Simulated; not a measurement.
# Lattice dynamics of BP (F-43m)

Wanted: phonon frequencies of BP (F-43m) and what follows from them.

Method: DFT PBE, scalar-relativistic, plane waves, PAW.

**What experiment says.**

“Thermal expansion coefficients of high thermal conducting BAs and BP materials” (2019, arxiv:1906.04101) reports for BP, zinc blende, by single-crystal XRD (Mo K-alpha) (metal-flux-grown single crystal, 100 K): lattice constant a (cubic a at 100 K) 4.5383 ± 0.0008 Å.

For BP, zinc blende (synthetic BP; powder or crystal not specified, 300 K), “Boron phosphide under pressure: in situ study by Raman scattering and X-ray diffraction” (2015, arxiv:1505.05714) gives, by Raman scattering, 514.5 nm, backscattering: Raman mode (TO at Gamma (T2), ambient spectrum) 794 cm⁻¹ [very weak band; the pressure fit in the same paper quotes about 797 cm-1].

Most raw output is cut from this account.

### Step 1. The starting structure

It takes space group F-43m (No. 216, cubic). Conventional cell: a = 4.538 Å, b = 4.538 Å, c = 4.538 Å, α = 90.00°, β = 90.00°, γ = 90.00°. B has 4 P at 1.97 Å nearest. Nearest to P lie 4 B at 1.97 Å. Farther neighbours are not listed.

### Step 2. Relaxation

Harmonic phonons are second derivatives at a point where the forces vanish, and they are wanted at zero stress, so atoms and cell are relaxed first.

Input file input.yaml:

```yaml
crystal:
  lattice:
    - [0.0, 2.269, 2.269]
    - [2.269, 0.0, 2.269]
    - [2.269, 2.269, 0.0]
  atoms:
    - { symbol: B, position: [0.0, 0.0, 0.0] }
    - { symbol: P, position: [0.25, 0.25, 0.25] }
kpoints:
  mp_grid: { grid: [10, 10, 10] }
hamiltonian:
  xc: pbe
scf:
  occupations: { method: gaussian, width: 0.02 }
output:
  forces: true
  stress: true
  eigenvalues: true
  write_density: true
  write_potential: true
  elf: true
  volumetric_format: npy
relax:
  adjacent_minimum: "off"
  f_tol: 0.005
  max_steps: 80
  cell: { stress_tol: 0.05 }
```

Run with:

```sh
> dft run input.yaml --threads 4 --pin off --max-ram 7168MiB --backend cpu --events-out ev --progress --plain --runs-dir out
```

Elapsed: 1.4 s, on 4 threads of Arm Neoverse V2, shared host; peak memory 0.29 GiB; 4.8 s of CPU time.

The steps of the relaxation:

```csv
step,energy less that of the first step (eV),largest force component (eV/Å),pressure (GPa),volume (Å³)
1,0.0000,0.0000,1.13,23.36
2,-0.0004,0.0000,0.50,23.45
3,-0.0004,0.0000,0.01,23.52
4*,-0.0006,0.0000,0.01,23.52
```

Relaxation steps marked * repeat the geometry before them on a plane-wave basis chosen anew for their cell, so energy and pressure can jump there.

The run keeps the 24 symmetry operations that it works with, so distortions that break them were not tested.

```
conventional cell, symmetrised  before  after  change
                         a (Å)   4.538  4.548  +0.2 %
                         b (Å)   4.538  4.548  +0.2 %
                         c (Å)   4.538  4.548  +0.2 %
              volume (Å³/atom)   11.68  11.76  +0.7 %
```

The relaxed structure:

```xyz
2
Lattice="0.0000 2.2742 2.2742 2.2742 0.0000 2.2742 2.2742 2.2742 0.0000" Properties=species:S:1:pos:R:3 pbc="T T T"
B     0.0000    0.0000    0.0000
P     1.1371    1.1371    1.1371
```

Numbers from this step:

```
pressure           : 0.01344 GPa
gap on the k-mesh  : 1.253 eV
volume per atom    : 11.76 Å³
direct gap on mesh : 3.394 eV
```

ELF in the ac plane of a cell with a along [110], b along [-110] and c along [001] of the cube at fractional y = 0.500, with atoms of B and P within 0.2 Å of it. It is the smooth field of the valence electrons, not physical close to the nuclei.

Values, 7 rows by 16 columns, each cell a mean:
```
0.18 0.12 0.06 0.06 0.06 0.05 0.09 0.16 0.18 0.12 0.06 0.06 0.06 0.05 0.09 0.16
0.02 0.05 0.17 0.34 0.37 0.25 0.09 0.03 0.02 0.05 0.17 0.34 0.37 0.25 0.09 0.03
0.11 0.23 0.40 0.43 0.43 0.43 0.31 0.15 0.11 0.23 0.40 0.43 0.43 0.43 0.31 0.15
0.60 0.75 0.71 0.23 0.09 0.55 0.77 0.66 0.60 0.75 0.71 0.23 0.09 0.55 0.77 0.66
0.32 0.79 0.91 0.70 0.58 0.86 0.90 0.51 0.32 0.79 0.91 0.70 0.58 0.86 0.90 0.51
0.10 0.39 0.62 0.40 0.31 0.55 0.56 0.17 0.10 0.39 0.62 0.40 0.31 0.55 0.56 0.17
0.62 0.51 0.27 0.07 0.05 0.17 0.42 0.59 0.62 0.51 0.27 0.07 0.05 0.17 0.42 0.59
```
Columns run along a (6.4 Å), rows up along c (4.5 Å), edges of the conventional cell, whose origin can differ from the input's. Atoms in or near the plane, at fractional coordinates: B at (0.75, 0.50), B at (0.25, 0.50), P at (0.50, 0.25), P at (0.00, 0.25).

Electrostatic potential energy in the ac plane of a cell with a along [110], b along [-110] and c along [001] of the cube at fractional y = 0.500, with atoms of B and P within 0.2 Å of it. With pseudopotentials it is smooth inside the atoms' cores, unlike the true potential.

Values in eV, 7 rows by 16 columns, each cell a mean:
```
 11  11  12  11  11  11  11  11  11  11  12  11  11  11  11  11
 12  12  11  10  10  11  12  12  12  12  11  10  10  11  12  12
 12  11   5 -12 -18  -2   9  11  12  11   5 -12 -18  -2   9  11
  3   5  -6 -42 -51 -20   4   4   3   5  -6 -42 -51 -20   4   4
-47 -25  -1  -2  -5   1 -12 -41 -47 -25  -1  -2  -5   1 -12 -41
-55 -35  -1   9  10   5 -19 -51 -55 -35  -1   9  10   5 -19 -51
 -6   2   8  11  11  10   5  -3  -6   2   8  11  11  10   5  -3
```
Columns run along a (6.4 Å; values clipped at the 3rd and 97th percentile), rows up along c (4.5 Å), edges of the conventional cell, whose origin can differ from the input's. Atoms in or near the plane, at fractional coordinates: B at (0.75, 0.50), B at (0.25, 0.50), P at (0.50, 0.25), P at (0.00, 0.25).

Valence density in the ac plane of a cell with a along [110], b along [-110] and c along [001] of the cube at fractional y = 0.500, with atoms of B and P within 0.2 Å of it. It is the smooth field of the valence electrons, not physical close to the nuclei.

Ten even steps from '_' (0.04 e/Å³) to '@' (0.91 e/Å³), each cell a mean:
```
..______________....______________..
____________________________________
______......____________......______
____..--==--::________..--==--::____
__..::++****==..____..::++****==..__
::--++**==++**--::::--++**==++**--::
**##%%%%**##%%##****##%%%%**##%%##**
++@@@@##**##%%@@##++@@@@##**##%%@@##
..**%%++--==**%%--..**%%++--==**%%--
::++++::....--++--::++++::....--++--
**++--..____::==****++--..____::==**
==::..________::--==::..________::--
```
Columns run along a (6.4 Å), rows up along c (4.5 Å), edges of the conventional cell, whose origin can differ from the input's. Atoms in or near the plane, at fractional coordinates: B at (0.75, 0.50), B at (0.25, 0.50), P at (0.50, 0.25), P at (0.00, 0.25).

In this step the volume went from 11.68 to 11.76 Å³/atom.

### Step 3. Relaxing to small forces for the phonons

Phonons need a cell at rest on their own settings, so the relaxation is repeated with tight tolerances on forces and stress on the k mesh and occupations of the first response run.

Input file input.yaml:

```yaml
crystal:
  lattice:
    - [0.0, 2.2741519201, 2.2741519201]
    - [2.2741519201, 0.0, 2.2741519201]
    - [2.2741519201, 2.2741519201, 0.0]
  atoms:
    - { symbol: B, position: [0.0, 0.0, 0.0] }
    - { symbol: P, position: [0.25, 0.25, 0.25] }
kpoints:
  mp_grid: { grid: [10, 10, 10] }
hamiltonian:
  xc: pbe
scf:
  occupations: { method: fixed }
output:
  forces: true
  stress: true
  eigenvalues: true
relax:
  adjacent_minimum: "off"
  f_tol: 0.001
  max_steps: 60
  cell: { stress_tol: 0.01 }
```

The job ended after 1.1 s (4 threads; peak memory 0.28 GiB; 3.5 s of CPU time).

Little changed from the start: no atom moved by 0.005 Å and no cell edge by 0.1 %.

This step gave:

```yaml
pressure: 0.005193 GPa
```

The forces vanish by symmetry and the pressure is 0.005 GPa, within the tolerances set. The cell now holds 11.76 Å³/atom.

### Step 4. Zone-centre response

The zone centre is the only wavevector solved here; it holds the modes that light can see, as far as symmetry allows. The response to a homogeneous field gives the Born charges and the dielectric tensor.

input.yaml, the sections that differ from step 3:

```yaml
crystal:
  lattice:
    - [0.0, 2.2741906488, 2.2741906488]
    - [2.2741906488, 0.0, 2.2741906488]
    - [2.2741906488, 2.2741906488, 0.0]
  atoms:
    - { symbol: B, position: [0.0, 0.0, 0.0] }
    - { symbol: P, position: [0.25, 0.25, 0.25] }
output:
  eigenvalues: true
phonons:
  method: dfpt
  dielectric: true
  rigid_motions: translations
# kpoints, hamiltonian, scf: as in step 3
# relax: removed
```

Wall time 6.2 s (4 threads); peak memory 0.44 GiB.

This step gave:

```
sum-rule residual before enforcement                    : 2.74e-5 eV/Å²
miss of the charge sum rule                             : 5.60e-5 e
estimated error of the dielectric tensor                : 0.02708
estimated error of the Born charges                     : 0.005440 e
point group                                             : -43m
highest optical mode at the zone centre (no LO-TO term) : 799.6 cm⁻¹
lowest optical zone-centre mode                         : 799.6 cm⁻¹
mean high-frequency dielectric constant                 : 9.158
largest Born charge (third of the trace)                : -0.4919 e
mean static dielectric constant                         : 9.256
top of the zone-centre spectrum with the field          : 803.9 cm⁻¹
```

Without the LO-TO term. Patterns of degenerate modes are one choice out of their space. Modes at Γ, with each element's share of the kinetic energy:

```csv
mode,frequency (cm⁻¹),symmetry,B %,P %
1,0.0,acoustic,26,74
2,0.0,acoustic,26,74
3,0.0,acoustic,26,74
4,799.6,T2,74,26
5,799.6,T2,74,26
6,799.6,T2,74,26
```

Displacements in mode 5 (799.6 cm⁻¹), the largest set to 1:
```
B1   0.00  1.00  0.00
P2   0.00 -0.35  0.00
```

Optical modes at the zone centre, without and with the macroscopic field of the longitudinal modes; each column is sorted by frequency, so a row need not hold one and the same mode. Modes with and without the field, by row:

```csv
rank among optical modes,no field (cm⁻¹),"q along (1, 0, 0) (cm⁻¹)"
1,799.6,799.6
2,799.6,799.6
3,799.6,803.9
```

Born charge (rows field, columns displacement) (e), principal values of the symmetric part by kind of site:

| atom | atoms with these values | low | middle | high | mean |
| --- | --- | --- | --- | --- | --- |
| B1 | 1 | -0.4919 | -0.4919 | -0.4919 | -0.4919 |
| P2 | 1 | 0.4919 | 0.4919 | 0.4919 | 0.4919 |

In full for B1:

```
-0.4919  0.0000  0.0000
 0.0000 -0.4919  0.0000
 0.0000  0.0000 -0.4919
```

High-frequency dielectric tensor:

```
9.16 0.00 0.00
0.00 9.16 0.00
0.00 0.00 9.16
```

Static dielectric tensor (ions relaxed, fixed cell):

```
9.26 0.00 0.00
0.00 9.26 0.00
0.00 0.00 9.26
```

Transverse modes. Infrared lines, with heights relative to the strongest:

| position (cm⁻¹) | label | relative intensity |
| --- | --- | --- |
| 800 | T2 | 100 |

Before it was imposed, the acoustic sum rule was missed by 2.7e-5 eV/Å² and the charge sum rule by 5.6e-5 e. Small misses are needed for a sound result but don't prove that mesh and cutoff are converged. The lowest optical mode is real, 800 cm⁻¹.

### Step 5. Results

```yaml
space_group_after_relaxation_within_0p01_a: F-43m
volume_per_atom: 11.8 Å³
gap_on_the_k_mesh: 1.25 eV
highest_optical_mode_at_the_zone_centre_no_lo_to_term: 800 cm⁻¹
top_of_the_zone_centre_spectrum_with_the_field: 804 cm⁻¹
lowest_optical_zone_centre_mode: 800 cm⁻¹
mean_high_frequency_dielectric_constant: 9.16
mean_static_dielectric_constant: 9.26
largest_born_charge_third_of_the_trace: -0.492 e
imaginary_modes_at_gamma_the_only_wavevector_solved: none
```

The structure is stable against zone-centre distortions, since no mode there is imaginary; other wavevectors were not solved, so zone-boundary instabilities are untested. Without the field, the optical modes at Γ form one degenerate level at 800 cm⁻¹. No dispersion was computed. The highest mode in this list at Γ, 799.6 cm⁻¹, is mostly motion of B (74 % of the kinetic energy). With the macroscopic field of the longitudinal modes the top of the zone-centre spectrum lies at 804 cm⁻¹, against 800 cm⁻¹ without it. Lattice motion raises the mean dielectric constant from 9.158 to 9.256. The strongest infrared line is at 800 cm⁻¹. These are harmonic frequencies at zero temperature: anharmonic shifts, linewidths and thermal expansion are left out.

Calculation against experiment:

| quantity | measured | PBE, PAW |
| --- | --- | --- |
| lattice constant a (Å) | 4.5383 | 4.548 (+0.2 %) |
| Raman mode, TO at Gamma (T2), ambient … (cm⁻¹) | 794 | 800 (+0.7 %) |

Measured values from arxiv:1906.04101 (2019) and arxiv:1505.05714 (2015).

Verdict: The lattice constant a is off by +0.2 %: good agreement. The Raman mode is off by +0.7 %: good agreement. The grades are ours: good and fair within 0.7 and 1.5 % for the lattice constant a and 3 and 7 % for the Raman mode. Zero-point motion and thermal expansion (measured at up to 300 K) are not in the computed lattice constants and Raman mode.

[Logs are printed without paths, hosts, clocks, repeated set-up lines and the standing remarks that a program may print on its own settings, such as how far it seeks lower states.]

[Hosts, paths, dates, database ids (printed as entryN), source tags and the programs' standing remarks are cut or masked in the printed files.]
